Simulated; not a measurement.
The system is EuIn2Au, space group P2_1/m.

```
Eu In Au
1.0
     4.68600    0.00000    0.00000
     0.00000    7.56172    0.00000
    -4.67089    0.00000   11.11143
Eu In Au
4 8 4
Direct
  0.92244 0.25000 0.42256
  0.92244 0.25000 0.92256
  0.07756 0.75000 0.07744
  0.07756 0.75000 0.57744
  0.36478 0.55187 0.36461
  0.36478 0.55187 0.86461
  0.63522 0.44813 0.13539
  0.63522 0.44813 0.63539
  0.36478 0.94813 0.36461
  0.36478 0.94813 0.86461
  0.63522 0.05187 0.13539
  0.63522 0.05187 0.63539
  0.20945 0.25000 0.20988
  0.20945 0.25000 0.70988
  0.79055 0.75000 0.29012
  0.79055 0.75000 0.79012
```

Level of theory: LDA with U = 3.6 eV on Eu f; plane-wave spin-polarised DFT, collinear, default PAW files, self-consistent single point. Run with cutoff 420 eV, 8×6×3 k-mesh, Fermi-Dirac occupations, smearing width 0.05 eV, search for lower states off, initial order antiferro q=(0,0,1/2) +--+, supercell matrix ([1, 0, 0], [0, 1, 0], [0, 0, 2]), start orbitals atoms, PAW set soft 2, starting moments on Eu, summing to 0 μB. Functional: LDA with U = 3.6 eV on Eu f. The cell is a computed entry of a database, at its computed volume; whether it is the phase that this substance takes at low temperature was not checked, so the results belong to this structure alone. The program's own search for lower states was off in the run that this rests on. The 4f shell is half filled, so it carries no orbital moment to first order.

Question: Give the site moment at this level of theory.

By Hund's rule a half-filled 4f shell holds seven parallel spins, so Eu carries about 7 μB. Opposed moments of equal size cancel, so the cell has no net moment. Symmetry leaves 3 kinds of site among the 16 atoms, and equivalent atoms carry values of equal size. Of the site moment by atom, the largest in size is -6.89 μB, on Eu2.

Site moment by atom:

```tsv
atom	site moment (μB)
Eu1	6.89
Eu2	-6.89
Eu3	-6.89
Eu4	6.89
In5	0.00
In6	0.00
In7	0.00
In8	0.00
In9	0.00
In10	0.00
In11	0.00
In12	0.00
Au13	0.00
Au14	0.00
Au15	0.00
Au16	0.00
```

Cost of the run (SCF, LDA+U, spin-polarised, EuIn2Au, 16 atoms, k-mesh 8×6×3, cutoff 420 eV): 3 min of wall time on 4 threads of Arm Neoverse V2, shared host.

[Logs and program files are shortened in this print: banners, set-up blocks, solver, clock and traceback lines can be left out without a mark of their own.]

[Logs are printed without paths, hosts, clocks, repeated set-up lines and the standing remarks that a program may print on its own settings, such as how far it seeks lower states.]

[Hosts, paths, dates, database ids (printed as entryN), source tags and the programs' standing remarks are cut or masked in the printed files.]

[Where a cell is said to come from a database of computed structures, the database is the Materials Project.]
